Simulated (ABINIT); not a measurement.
# SnS2 (Berndtite-2T): G0W0 with ABINIT, start to end, part 3 of 3

Wanted: ground state, empty states, screening and self-energy for SnS2 (Berndtite-2T).

ABINIT 10.8.3; PBEsol and many-body steps on it, plane waves. Known limits of the many-body steps: not at the basis limit; no spin-orbit coupling; coarse k mesh.

So far. Step 4 (Empty states on the mesh, 3×3×2 mesh, 176 bands): On this mesh the gap is 1.819 eV. The earlier step found 1.366 eV, so this mesh misses an edge. Step 5 (Screening, 3×3×2 mesh, 160 bands, screening to 130.6 eV): Local fields lower ε∞ by 14 %. On a Γ-centred mesh this coarse the value itself is usually too large, while a short band sum pulls it down.

The database entry behind the starting cell differs from later determinations by our own check (c about 0.5 % short), so it need not match the best structure at ambient conditions.

### 6. Self-energy, 3×3×2 mesh, 160 bands, screening to 130.6 eV

The self-energy is evaluated for the states that the input lists, and the levels follow from it, in one-shot runs by the linearised quasiparticle equation.

This step: G0W0 on PBEsol, plane waves, norm-conserving pseudopotentials.

Input file run.abi:

```
acell 3*1.0 Angstrom
rprim 
  3.639000000016 -0.000000000004 0.000000000000
  -1.819500000005 3.151466444388 0.000000000000
  0.000000000000 0.000000000000 5.868000000000
ntypat 2
znucl 50 16
natom 3
typat 1 2 2
xred 
  0.000000000000 0.000000000000 0.000000000000
  0.333333333333 0.666666666667 0.250000000000
  0.666666666667 0.333333333333 0.750000000000
pp_dirpath "pseudos"
pseudos "Sn.upf, S.upf"
ecut 38
ngkpt 3 3 2
nshiftk 1
shiftk 0 0 0
kptopt 1
chksymbreak 0
istwfk *1
occopt 1
irdwfk 1
optdriver 4
nband 160
gwcalctyp 0
ecutsigx 38
symsigma 1
nkptgw 6
kptgw 
  0.0000000000 0.0000000000 0.0000000000
  0.3333333333 0.0000000000 0.0000000000
  0.3333333333 0.3333333333 0.0000000000
  0.0000000000 0.0000000000 0.5000000000
  0.3333333333 0.0000000000 0.5000000000
  0.3333333333 0.3333333333 0.5000000000
bdgw 
  12 21
  12 21
  12 21
  12 21
  12 21
  12 21
ecuteps 4.8
irdscr 1
ppmodel 1
indata_prefix "in"
outdata_prefix "out"
tmpdata_prefix "tmp"
```

Run with:

```
$ OMP_NUM_THREADS=1 mpirun -n 4 abinit run.abi > log
```

Numbers of over 12 decimals in the logs are rounded to 6 here.

Output:

```text
.Version 10.8.3 of ABINIT. v10.8.2 released Aug 2026.

 Symmetries : space group P-3 m 1 (#164); Bravais hP (primitive hexag.)
[... echo of the input left out ...]
== DATASET  1 ==================================================================
-   mpi_nproc: 4, omp_nthreads: 1 (-1 if OMP is not activated)

--- !DatasetInfo
iteration_state: {dtset: 1, }
dimensions: {natom: 3, nkpt: 6, mband: 160, nsppol: 1, nspinor: 1, nspden: 1, mpw: 5155, }
cutoff_energies: {ecut:  38.0, pawecutdg:  -1.0, }
electrons: {nelect:   3.40000000E+01, charge:   0.00000000E+00, occopt:   1.00000000E+00, tsmear:   1.00000000E-02, }

 SIGMA: Calculation of the GW corrections

 Based on a program developped by R.W. Godby, V. Olevano, G. Onida, and L. Reining.
 Incorporated in ABINIT by V. Olevano, G.-M. Rignanese, and M. Torrent.
.Using double precision arithmetic ; gwpc =  8

[... cell and pseudopotentials left out ...]
--------------------------------------------------------------------------------

 ==== K-mesh for the wavefunctions ====
 Number of points in the irreducible wedge :     6
[... list of points left out ...]
 Together with 12 symmetry operations and time-reversal symmetry
 yields    18 points in the full Brillouin Zone.

 ==== Q-mesh for screening function ====
 Number of points in the irreducible wedge :     6
[... list of points left out ...]
 Together with 12 symmetry operations and time-reversal symmetry
 yields    18 points in the full Brillouin Zone.

 vcoul_init : cutoff-mode = AUXILIARY_FUNCTION
 q-points for optical limit:   1
     1)      0.000010    0.000020    0.000030
 setmesh: FFT mesh size selected  =    36x   36x   64
          total number of points  =        82944

 Number of electrons calculated from density =   34.0000; Expected =   34.0000
 average of density, n =  0.074868
 r_s =    1.4719
 omega_plasma =   26.3939 [eV]

 === KS Band Gaps ===
  >>>> For spin  1
   Minimum direct gap =   1.8593 [eV], located at k-point      :   0.0000  0.0000  0.0000
   Fundamental gap    =   1.8187 [eV], Top of valence bands at :   0.0000  0.0000  0.0000
                                       Bottom of conduction at :   0.3333  0.0000  0.5000
 SIGMA fundamental parameters:
 PLASMON POLE MODEL  1
 number of plane-waves for SigmaX                 5155
 number of plane-waves for SigmaC and W            245
 number of plane-waves for wavefunctions          5155
 number of bands                                   160
 number of independent spin polarizations            1
 number of spinorial components                      1
 number of k-points in IBZ                           6
 number of q-points in IBZ                           6
 number of symmetry operations                      12
 number of k-points in BZ                           18
 number of q-points in BZ                           18
 number of frequencies for dSigma/dE                 9
 frequency step for dSigma/dE [eV]                0.25
 number of omega for Sigma on real axis              0
 max omega for Sigma on real axis  [eV]           0.00
 zcut for avoiding poles [eV]                     0.10

 EPSILON^-1 parameters (SCR file):
 dimension of the eps^-1 matrix on file            245
 dimension of the eps^-1 matrix used               245
 number of plane-waves for wavefunctions          5155
 number of bands                                   160
 number of q-points in IBZ                           6
 number of frequencies                               2
 number of real frequencies                          1
 number of imag frequencies                          1

 matrix elements of self-energy operator (all in [eV])

 Perturbative Calculation

--- !SelfEnergy_ee
iteration_state: {dtset: 1, }
kpoint     : [   0.000,    0.000,    0.000, ]
spin       : 1
KS_gap     :    1.859
QP_gap     :    2.880
Delta_QP_KS:    1.021
data: !SigmaeeData |
     Band     E0 <VxcDFT>   SigX SigC(E0)      Z dSigC/dE  Sig(E)    E-E0       E
       12  -0.914 -12.480 -16.830   3.780   0.748  -0.337 -12.907  -0.427  -1.341
       13   4.155 -13.433 -16.278   2.155   0.772  -0.296 -13.966  -0.533   3.623
       14   4.155 -13.433 -16.278   2.155   0.772  -0.296 -13.966  -0.533   3.623
       15   4.435 -13.574 -16.290   2.049   0.770  -0.299 -14.087  -0.514   3.922
       16   4.435 -13.574 -16.290   2.049   0.770  -0.299 -14.087  -0.514   3.922
       17   4.824 -13.400 -16.051   1.946   0.772  -0.296 -13.944  -0.544   4.280
       18   6.683 -13.131  -8.840  -3.691   0.797  -0.255 -12.654   0.477   7.160
       19   8.331 -11.117  -6.266  -4.265   0.807  -0.239 -10.645   0.472   8.803
       20  10.163 -12.518  -7.249  -4.500   0.797  -0.254 -11.905   0.612  10.776
       21  10.163 -12.518  -7.249  -4.500   0.797  -0.254 -11.905   0.612  10.776

--- !SelfEnergy_ee
iteration_state: {dtset: 1, }
kpoint     : [   0.333,    0.000,    0.000, ]
spin       : 1
KS_gap     :    2.275
QP_gap     :    3.248
Delta_QP_KS:    0.972
data: !SigmaeeData |
     Band     E0 <VxcDFT>   SigX SigC(E0)      Z dSigC/dE  Sig(E)    E-E0       E
[...]
--- !SelfEnergy_ee
iteration_state: {dtset: 1, }
kpoint     : [   0.333,    0.333,    0.000, ]
spin       : 1
KS_gap     :    3.419
QP_gap     :    4.411
Delta_QP_KS:    0.992
data: !SigmaeeData |
     Band     E0 <VxcDFT>   SigX SigC(E0)      Z dSigC/dE  Sig(E)    E-E0       E
[...]
--- !SelfEnergy_ee
iteration_state: {dtset: 1, }
kpoint     : [   0.000,    0.000,    0.500, ]
spin       : 1
KS_gap     :    3.301
QP_gap     :    4.342
Delta_QP_KS:    1.040
data: !SigmaeeData |
     Band     E0 <VxcDFT>   SigX SigC(E0)      Z dSigC/dE  Sig(E)    E-E0       E
[...]
--- !SelfEnergy_ee
iteration_state: {dtset: 1, }
kpoint     : [   0.333,    0.000,    0.500, ]
spin       : 1
KS_gap     :    2.369
QP_gap     :    3.341
Delta_QP_KS:    0.973
data: !SigmaeeData |
     Band     E0 <VxcDFT>   SigX SigC(E0)      Z dSigC/dE  Sig(E)    E-E0       E
[...]
--- !SelfEnergy_ee
iteration_state: {dtset: 1, }
kpoint     : [   0.333,    0.333,    0.500, ]
spin       : 1
KS_gap     :    3.399
QP_gap     :    4.446
Delta_QP_KS:    1.047
data: !SigmaeeData |
     Band     E0 <VxcDFT>   SigX SigC(E0)      Z dSigC/dE  Sig(E)    E-E0       E
[...]
17   4.454 -13.290 -15.972   1.983   0.771  -0.296 -13.829  -0.539   3.915
       18   7.854 -13.911  -9.628  -3.635   0.784  -0.275 -13.402   0.508   8.362
       19  10.069 -11.169  -6.350  -4.305   0.804  -0.243 -10.756   0.413  10.482
       20  10.069 -11.169  -6.350  -4.305   0.804  -0.243 -10.756   0.413  10.482
       21  11.817 -12.031  -6.511  -4.857   0.770  -0.299 -11.520   0.511  12.328

 New Fermi energy :        2.087436E-01 Ha ,    5.680202E+00 eV

 === QP Band Gaps ===
  >>>> For spin  1
   Minimum direct gap =   2.8803 [eV], located at k-point      :   0.0000  0.0000  0.0000
   Fundamental gap    =   2.8000 [eV], Top of valence bands at :   0.0000  0.0000  0.0000
                                       Bottom of conduction at :   0.3333  0.0000  0.5000

== END DATASET(S) ==============================================================
================================================================================

 -outvars: echo values of variables after computation  --------
           etotal      0.0000000000E+00
            nband         160
             nkpt           6
          spgroup         164
 [... the other variables as echoed above ...]

 Calculation completed.
```

Wall time 69 s (4 MPI ranks of Arm Neoverse V1, shared host); peak memory 0.93 GiB.

This step gave:

```yaml
g0w0_gap_on_the_mesh: 2.8 eV
starting_gap_on_the_mesh: 1.819 eV
k_of_the_valence_top: 0, 0, 0
k_of_the_conduction_bottom: 0.3333, 0, 0.5
z_at_the_valence_top: 0.772
z_at_the_conduction_bottom: 0.795
least_direct_g0w0_gap_on_the_computed_points: 2.88 eV
```

The gap on the mesh goes from 1.82 eV to 2.80 eV, a correction of +0.98 eV. The start differs from the 1.37 eV found before because the two sample other k points.

Limits: finite bands, cutoff and mesh; no spin-orbit coupling; coarse k mesh. v1 is the top filled band, c1 the lowest empty one. Levels before and after the correction, in eV, zero at the valence-band top of each column:

```csv
,conduction bottom,valence top
Kohn-Sham,1.82,0.00
G0W0,2.80,0.00
```

```csv
,level,energy (eV)
Kohn-Sham,Γ v3-v2,-0.389
Kohn-Sham,Γ v1,0.000
Kohn-Sham,Γ c1,1.859
Kohn-Sham,Γ c2,3.508
Kohn-Sham,Γ c3,5.339
Kohn-Sham,(0.333 0 0.5) v3,-1.836
Kohn-Sham,(0.333 0 0.5) v2,-1.100
Kohn-Sham,(0.333 0 0.5) v1,-0.550
Kohn-Sham,(0.333 0 0.5) c1,1.819
Kohn-Sham,(0.333 0 0.5) c2,4.846
Kohn-Sham,(0.333 0 0.5) c3,5.957
G0W0,Γ v3-v2,-0.358
G0W0,Γ v1,0.000
G0W0,Γ c1,2.880
G0W0,Γ c2,4.523
G0W0,Γ c3,6.496
G0W0,(0.333 0 0.5) v3,-1.832
G0W0,(0.333 0 0.5) v2,-1.125
G0W0,(0.333 0 0.5) v1,-0.541
G0W0,(0.333 0 0.5) c1,2.800
G0W0,(0.333 0 0.5) c2,5.806
G0W0,(0.333 0 0.5) c3,6.955
```

### 7. Where the time went

Times are wall times on 4 MPI ranks of Arm Neoverse V1, shared host, good to a factor of about two.

```csv
step,time,share,memory (GiB)
ground state,28 s,12 %,0.36
bands along the symmetry lines,37 s,16 %,0.42
empty states on the mesh,63 s,27 %,0.38
screening,31 s,14 %,0.94
self-energy,69 s,30 %,0.93
```

### 8. Results

| Item | Value |
| --- | --- |
| PBEsol gap | 1.32 eV, indirect |
| G0W0 gap on the mesh | 2.80 eV |
| G0W0 gap over the zone (rigid shift) | 2.30 eV |
| GW settings | 3×3×2 mesh, 160 bands, screening to 130.6 eV, Godby-Needs plasmon pole |
| known limits | not at the basis limit; no spin-orbit coupling; coarse k mesh |

What this shows: G0W0 moves the gap on the mesh from 1.82 eV to 2.80 eV (+0.98 eV), with Z of 0.77 and 0.80 at the edges. The mesh misses the band edges by 0.50 eV in all; a rigid shift gives 2.30 eV for the zone. Local fields lower the RPA ε∞ on this mesh from 13.78 to 11.89; a Γ-centred mesh this coarse tends to raise both, most where the direct gap is narrow, while a short band sum lowers them. Bands and cutoff are finite, so the gap is not at the basis limit. The miss can reach some tenths of an eV and take either sign; the mesh is an error of its own. A denser mesh or path gives a starting gap of 1.32 eV: the GW mesh misses a band edge, so its gaps are not the fundamental one. The 3×3×2 mesh is coarse for this cell, which bears on the long-range parts of exchange and screening. The many-body steps are scalar-relativistic: spin-orbit coupling is not in them.

[Paths, hosts, dates, memory and timing lines, banners, echoed tables and standing remarks are left out of the program output.]

[Logs are printed without paths, hosts, clocks, repeated set-up lines and the standing remarks that a program may print on its own settings, such as how far it seeks lower states.]

[Runs of the session that timed out or met a known fault of the program may be left out.]

[Hosts, paths, dates, database ids (printed as entryN), source tags and the programs' standing remarks are cut or masked in the printed files.]

[G0W0 gaps are taken among the corrected bands and points alone; a level outside them can change the order at an edge.]

[Where the unnamed code stands beside ABINIT at settings called matched, ABINIT's density can come from a denser mesh and the files from another edition; pairs whose starting gaps differed by over 0.03 eV were left out, so agreement reads better than it is.]
